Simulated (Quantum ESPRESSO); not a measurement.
# LiBr (Fm-3m): phonons against volume, part 3 of 8

Aim: how the vibrations of LiBr shift with volume, and the expansion that follows.

Experimental results on record:
- volume expansion coefficient 149.4 1e-6/K and heat capacity C_P per formula unit 48.9 J/mol/K near room temperature (given in “High-Throughput Prediction of Finite-Temperature Properties using the Quasi-Harmonic Approximation”, 2016, arXiv:1603.06924)
- volume expansion coefficient 146.7 1e-6/K near room temperature (given in “Descriptors for thermal expansion in solids”, 2017, arXiv:1701.03966)

Quantum ESPRESSO 7.5; DFT LDA, scalar-relativistic, plane waves, GBRV ultrasoft pseudopotentials.

So far. Step 2 (Probe on a coarse mesh): The start is under -2.9 GPa at this level and looks like an insulator or semiconductor on this mesh. Step 3 (Relaxation): After the last step pw.x solved the final cell once more on a basis chosen for it, which moves the energy without moving the atoms.

## (4) Self-consistent run

A tight ground state at this cell gives the energy of this member; its pressure is the stress at this cutoff, which can carry an offset from the finite basis.

Contents of scf.in:

```
 &control
    calculation='scf',
    prefix='x',
    outdir='./tmp',
    pseudo_dir='./pseudo',
    tprnfor=.true.,
    tstress=.true.,
 /
 &system
    ibrav=0,
    nat=2,
    ntyp=2,
    ecutwfc=34.0,
    ecutrho=204.0,
    occupations='fixed',
    nbnd=7,
 /
 &electrons
    conv_thr=1.0d-12,
    mixing_beta=0.7,
    electron_maxstep=100,
 /
ATOMIC_SPECIES
 Li      6.9400  Li.upf
 Br     79.9040  Br.upf
CELL_PARAMETERS angstrom
     0.000000000    2.654570821    2.654570821
     2.654570821    0.000000000    2.654570821
     2.654570821    2.654570821    0.000000000
ATOMIC_POSITIONS crystal
 Li     0.000000000   0.000000000   0.000000000
 Br     0.500000000   0.500000000   0.500000000
K_POINTS automatic
 8 8 8 0 0 0
```

Launch:

```bash
OMP_NUM_THREADS=1 mpirun -n 8 pw.x -nk 8 -in scf.in > scf.out
```

The program printed:

```text
[banner, memory and clock lines left out]
Program PWSCF v.7.5

     Message from routine setup:
     using ibrav=0 with symmetry is DISCOURAGED, use correct ibrav instead

     G-vector sticks info

     bravais-lattice index     =            0
     lattice parameter (alat)  =       7.0943  a.u.
     unit-cell volume          =     252.4699 (a.u.)^3
     number of atoms/cell      =            2
     number of atomic types    =            2
     number of electrons       =        10.00
     number of Kohn-Sham states=            7
     kinetic-energy cutoff     =      34.0000  Ry
     charge density cutoff     =     204.0000  Ry
     scf convergence threshold =      1.0E-12
     mixing beta               =       0.7000
     number of iterations used =            8  plain     mixing
     Exchange-correlation=  SLA  PZ   NOGX NOGC
                           (   1   1   0   0   0   0   0)

     celldm(1)=   7.094278  celldm(2)=   0.000000  celldm(3)=   0.000000
     celldm(4)=   0.000000  celldm(5)=   0.000000  celldm(6)=   0.000000

     crystal axes: (cart. coord. in units of alat)
               a(1) = (   0.000000   0.707107   0.707107 )
               a(2) = (   0.707107   0.000000   0.707107 )
               a(3) = (   0.707107   0.707107   0.000000 )

     reciprocal axes: (cart. coord. in units 2 pi/alat)
               b(1) = ( -0.707107  0.707107  0.707107 )
               b(2) = (  0.707107 -0.707107  0.707107 )
               b(3) = (  0.707107  0.707107 -0.707107 )

     PseudoPot. # 1 for Li read from file:
     ./pseudo/Li.upf
     Pseudo is Ultrasoft, Zval =  3.0
     Using radial grid of  751 points,  5 beta functions with:
                l(1) =   0
                l(2) =   0
                l(3) =   0
                l(4) =   1
                l(5) =   1
     Q(r) pseudized with 10 coefficients,  rinner =    1.150   1.150   1.150

     PseudoPot. # 2 for Br read from file:
     ./pseudo/Br.upf
     Pseudo is Ultrasoft + core correction, Zval =  7.0
     Using radial grid of  879 points,  6 beta functions with:
                l(1) =   0
                l(2) =   0
                l(3) =   1
                l(4) =   1
                l(5) =   2
                l(6) =   2
     Q(r) pseudized with  8 coefficients,  rinner =    1.100   1.100   1.100
                                                       1.100   1.100

     atomic species   valence    mass     pseudopotential
     Li                3.00     6.94000     Li( 1.00)
     Br                7.00    79.90400     Br( 1.00)

     48 Sym. Ops., with inversion, found

   Cartesian axes

     site n.     atom                  positions (alat units)
         1        Li     tau(   1) = (   0.0000000   0.0000000   0.0000000  )
         2        Br     tau(   2) = (   0.7071068   0.7071068   0.7071068  )

     number of k points=    29
                       cart. coord. in units 2pi/alat
        k(    1) = (   0.0000000   0.0000000   0.0000000), wk =   0.0039062
        k(    2) = (   0.0883883   0.0883883  -0.0883883), wk =   0.0312500
        k(    3) = (   0.1767767   0.1767767  -0.1767767), wk =   0.0312500
        k(    4) = (   0.2651650   0.2651650  -0.2651650), wk =   0.0312500
        k(    5) = (  -0.3535534  -0.3535534   0.3535534), wk =   0.0156250
        k(    6) = (   0.1767767   0.0000000   0.0000000), wk =   0.0234375
        k(    7) = (   0.2651650   0.0883883  -0.0883883), wk =   0.0937500
        k(    8) = (   0.3535534   0.1767767  -0.1767767), wk =   0.0937500
        k(    9) = (  -0.2651650  -0.4419417   0.4419417), wk =   0.0937500
        k(   10) = (  -0.1767767  -0.3535534   0.3535534), wk =   0.0937500
        k(   11) = (  -0.0883883  -0.2651650   0.2651650), wk =   0.0937500
        k(   12) = (   0.0000000  -0.1767767   0.1767767), wk =   0.0468750
        k(   13) = (   0.3535534   0.0000000   0.0000000), wk =   0.0234375
        k(   14) = (   0.4419417   0.0883883  -0.0883883), wk =   0.0937500
        k(   15) = (  -0.1767767  -0.5303301   0.5303301), wk =   0.0937500
        k(   16) = (  -0.0883883  -0.4419417   0.4419417), wk =   0.0937500
[...]
k(   22) = (   0.3535534   0.1767767   0.0000000), wk =   0.0937500
        k(   23) = (  -0.2651650  -0.4419417   0.6187184), wk =   0.1875000
        k(   24) = (  -0.1767767  -0.3535534   0.5303301), wk =   0.0937500
        k(   25) = (  -0.1767767  -0.5303301   0.7071068), wk =   0.0937500
        k(   26) = (  -0.0883883  -0.4419417   0.6187184), wk =   0.1875000
        k(   27) = (   0.0000000  -0.3535534   0.5303301), wk =   0.0937500
        k(   28) = (  -0.7071068   0.1767767  -0.0000000), wk =   0.0468750
        k(   29) = (  -0.7071068   0.3535534   0.0000000), wk =   0.0234375

     Dense  grid:    12387 G-vectors     FFT dimensions: (  36,  36,  36)

     Smooth grid:     6735 G-vectors     FFT dimensions: (  27,  27,  27)

     Initial potential from superposition of free atoms

     starting charge       9.5492, renormalised to      10.0000
     Starting wfcs are    9 randomized atomic wfcs

     per-process dynamical memory:    15.4 Mb

     Self-consistent Calculation

     iteration #  1     ecut=    34.00 Ry     beta= 0.70
     Davidson diagonalization with overlap
     ethr =  1.00E-02,  avg # of iterations =  3.5

     Threshold (ethr) on eigenvalues was too large:
     Diagonalizing with lowered threshold

     Davidson diagonalization with overlap
     ethr =  1.76E-04,  avg # of iterations =  3.8

     total energy              =     -61.08638520 Ry
     estimated scf accuracy    <       0.01879454 Ry

     iteration #  2     ecut=    34.00 Ry     beta= 0.70
     Davidson diagonalization with overlap
     ethr =  1.88E-04,  avg # of iterations =  2.0

     total energy              =     -61.08770169 Ry
     estimated scf accuracy    <       0.00076104 Ry

     iteration #  3     ecut=    34.00 Ry     beta= 0.70
     Davidson diagonalization with overlap
     ethr =  7.61E-06,  avg # of iterations =  5.0

     total energy              =     -61.08789097 Ry
     estimated scf accuracy    <       0.00001577 Ry

     iteration #  4     ecut=    34.00 Ry     beta= 0.70
     Davidson diagonalization with overlap
     ethr =  1.58E-07,  avg # of iterations =  3.7

     total energy              =     -61.08789939 Ry
     estimated scf accuracy    <       0.00000140 Ry

     iteration #  5     ecut=    34.00 Ry     beta= 0.70
     Davidson diagonalization with overlap
     ethr =  1.40E-08,  avg # of iterations =  3.1

     total energy              =     -61.08789977 Ry
     estimated scf accuracy    <       0.00000006 Ry

     iteration #  6     ecut=    34.00 Ry     beta= 0.70
     Davidson diagonalization with overlap
     ethr =  6.14E-10,  avg # of iterations =  4.1

     total energy              =     -61.08789981 Ry
     estimated scf accuracy    <          2.7E-09 Ry

     iteration #  7     ecut=    34.00 Ry     beta= 0.70
     Davidson diagonalization with overlap
     ethr =  2.69E-11,  avg # of iterations =  3.4

     total energy              =     -61.08789981 Ry
     estimated scf accuracy    <          7.8E-10 Ry

     iteration #  8     ecut=    34.00 Ry     beta= 0.70
     Davidson diagonalization with overlap
     ethr =  7.77E-12,  avg # of iterations =  2.2

     total energy              =     -61.08789981 Ry
     estimated scf accuracy    <          4.7E-12 Ry

     iteration #  9     ecut=    34.00 Ry     beta= 0.70
     Davidson diagonalization with overlap
     ethr =  1.00E-13,  avg # of iterations =  5.5

     total energy              =     -61.08789981 Ry
     estimated scf accuracy    <          8.1E-12 Ry

     iteration # 10     ecut=    34.00 Ry     beta= 0.70
     Davidson diagonalization with overlap
     ethr =  1.00E-13,  avg # of iterations =  2.0

     End of self-consistent calculation

          k = 0.0000 0.0000 0.0000 (   869 PWs)   bands (ev):

   -40.4535 -11.1648   2.7236   2.7236   2.7236   7.8731  13.1834

          k = 0.0884 0.0884-0.0884 (   863 PWs)   bands (ev):

   -40.4531 -11.0844   2.0250   2.6718   2.6718   8.4189  12.4498

          k = 0.1768 0.1768-0.1768 (   854 PWs)   bands (ev):

   -40.4523 -10.8784   0.7379   2.5555   2.5555   8.7138  11.8277

          k = 0.2652 0.2652-0.2652 (   848 PWs)   bands (ev):

   -40.4515 -10.6527  -0.2976   2.4502   2.4502   8.3264  10.9395

          k =-0.3536-0.3536 0.3536 (   832 PWs)   bands (ev):

   -40.4510 -10.5522  -0.6879   2.4094   2.4094   8.1268  10.6336

          k = 0.1768 0.0000 0.0000 (   877 PWs)   bands (ev):

   -40.4531 -11.0567   2.0962   2.4810   2.4810   8.7527  12.5187

          k = 0.2652 0.0884-0.0884 (   858 PWs)   bands (ev):

   -40.4524 -10.8897   1.0873   2.2751   2.3588   9.4437  11.3550

          k = 0.3536 0.1768-0.1768 (   852 PWs)   bands (ev):

   -40.4515 -10.6649   0.0258   2.1234   2.1706   9.1956  10.6858

          k =-0.2652-0.4419 0.4419 (   842 PWs)   bands (ev):

   -40.4510 -10.5165  -0.5452   1.8721   2.2172   8.8567  10.5621

          k =-0.1768-0.3536 0.3536 (   849 PWs)   bands (ev):

   -40.4511 -10.5513  -0.4086   1.7517   2.3901   8.8779  10.9569

          k =-0.0884-0.2652 0.2652 (   846 PWs)   bands (ev):

   -40.4517 -10.7428   0.3688   1.8424   2.5999   9.1910  11.3219

          k = 0.0000-0.1768 0.1768 (   847 PWs)   bands (ev):

   -40.4525 -10.9607   1.3886   2.1989   2.7223   9.0405  12.2322

          k = 0.3536 0.0000 0.0000 (   849 PWs)   bands (ev):

   -40.4519 -10.7713   0.8367   1.9591   1.9591  10.1435  11.1647

          k = 0.4419 0.0884-0.0884 (   845 PWs)   bands (ev):

   -40.4512 -10.5805   0.1260   1.6062   1.7788   9.7375  10.5941

          k =-0.1768-0.5303 0.5303 (   845 PWs)   bands (ev):

   -40.4507 -10.4267  -0.3063   1.0797   1.8109   9.4024  11.2092

          k =-0.0884-0.4419 0.4419 (   841 PWs)   bands (ev):

   -40.4507 -10.4137  -0.2167   0.6908   2.0432   9.3645  11.7272

          k = 0.0000-0.3536 0.3536 (   847 PWs)   bands (ev):

[...]
k = 0.5303-0.0000 0.0000 (   842 PWs)   bands (ev):

[...]
k =-0.0884-0.6187 0.6187 (   837 PWs)   bands (ev):

[...]
k = 0.0000-0.5303 0.5303 (   834 PWs)   bands (ev):

[...]
k =-0.7071 0.0000 0.0000 (   846 PWs)   bands (ev):

[...]
k = 0.3536 0.1768 0.0000 (   845 PWs)   bands (ev):

   -40.4516 -10.7095   0.5026   1.6067   2.2909  10.1328  10.7867

          k =-0.2652-0.4419 0.6187 (   845 PWs)   bands (ev):

   -40.4510 -10.5147  -0.1118   1.1826   2.0900   9.9046  10.5931

          k =-0.1768-0.3536 0.5303 (   838 PWs)   bands (ev):

   -40.4507 -10.4291  -0.3812   1.0687   1.9768   9.7044  10.5741

          k =-0.1768-0.5303 0.7071 (   856 PWs)   bands (ev):

   -40.4508 -10.4244  -0.2199   1.1036   1.6178   9.7673  10.5663

          k =-0.0884-0.4419 0.6187 (   844 PWs)   bands (ev):

   -40.4505 -10.3362  -0.2137   0.5481   1.5641   9.8955  11.5124

          k = 0.0000-0.3536 0.5303 (   840 PWs)   bands (ev):

   -40.4505 -10.3757   0.0394   0.3236   1.7828  10.0822  11.2130

          k =-0.7071 0.1768-0.0000 (   848 PWs)   bands (ev):

   -40.4504 -10.2938  -0.5224   0.9146   1.3419   9.5030  10.3232

          k =-0.7071 0.3536 0.0000 (   848 PWs)   bands (ev):

   -40.4504 -10.2980   0.1111   0.1111   1.3512  10.9712  11.2535

     highest occupied, lowest unoccupied level (ev):     2.7236    7.8731

!    total energy              =     -61.08789981 Ry
     estimated scf accuracy    <          7.2E-13 Ry

     The total energy is the sum of the following terms:
     one-electron contribution =      -6.99092463 Ry
     hartree contribution      =       6.12189480 Ry
     xc contribution           =     -29.15176540 Ry
     ewald contribution        =     -31.06710458 Ry

     convergence has been achieved in  10 iterations

     Forces acting on atoms (cartesian axes, Ry/au):

     atom    1 type  1   force =    -0.00000000   -0.00000000    0.00000000
     atom    2 type  2   force =    -0.00000000    0.00000000   -0.00000000

     Total force =     0.000000     Total SCF correction =     0.000000

     Computing stress (Cartesian axis) and pressure

          total   stress  (Ry/bohr**3)                   (kbar)     P=       -0.45
  -0.00000303  -0.00000000  -0.00000000           -0.45       -0.00       -0.00
  -0.00000000  -0.00000303  -0.00000000           -0.00       -0.45       -0.00
  -0.00000000  -0.00000000  -0.00000303           -0.00       -0.00       -0.45

     XML data file, charge density, pseudopotentials, collected wavefunctions
```

Elapsed: 1.8 s, on 8 MPI ranks of Arm Neoverse V1, shared host.

On a basis chosen for the relaxed cell the pressure is -0.045 GPa, small enough for phonons.

(Continued in part 4 of 8.)

[Logs are printed without paths, hosts, clocks, repeated set-up lines and the standing remarks that a program may print on its own settings, such as how far it seeks lower states.]

[Hosts, paths, dates, database ids (printed as entryN), source tags and the programs' standing remarks are cut or masked in the printed files.]

[A step with changed settings may run another functional than the one named; its input shows which.]

[Of the runs on displaced cells, only some may be shown.]
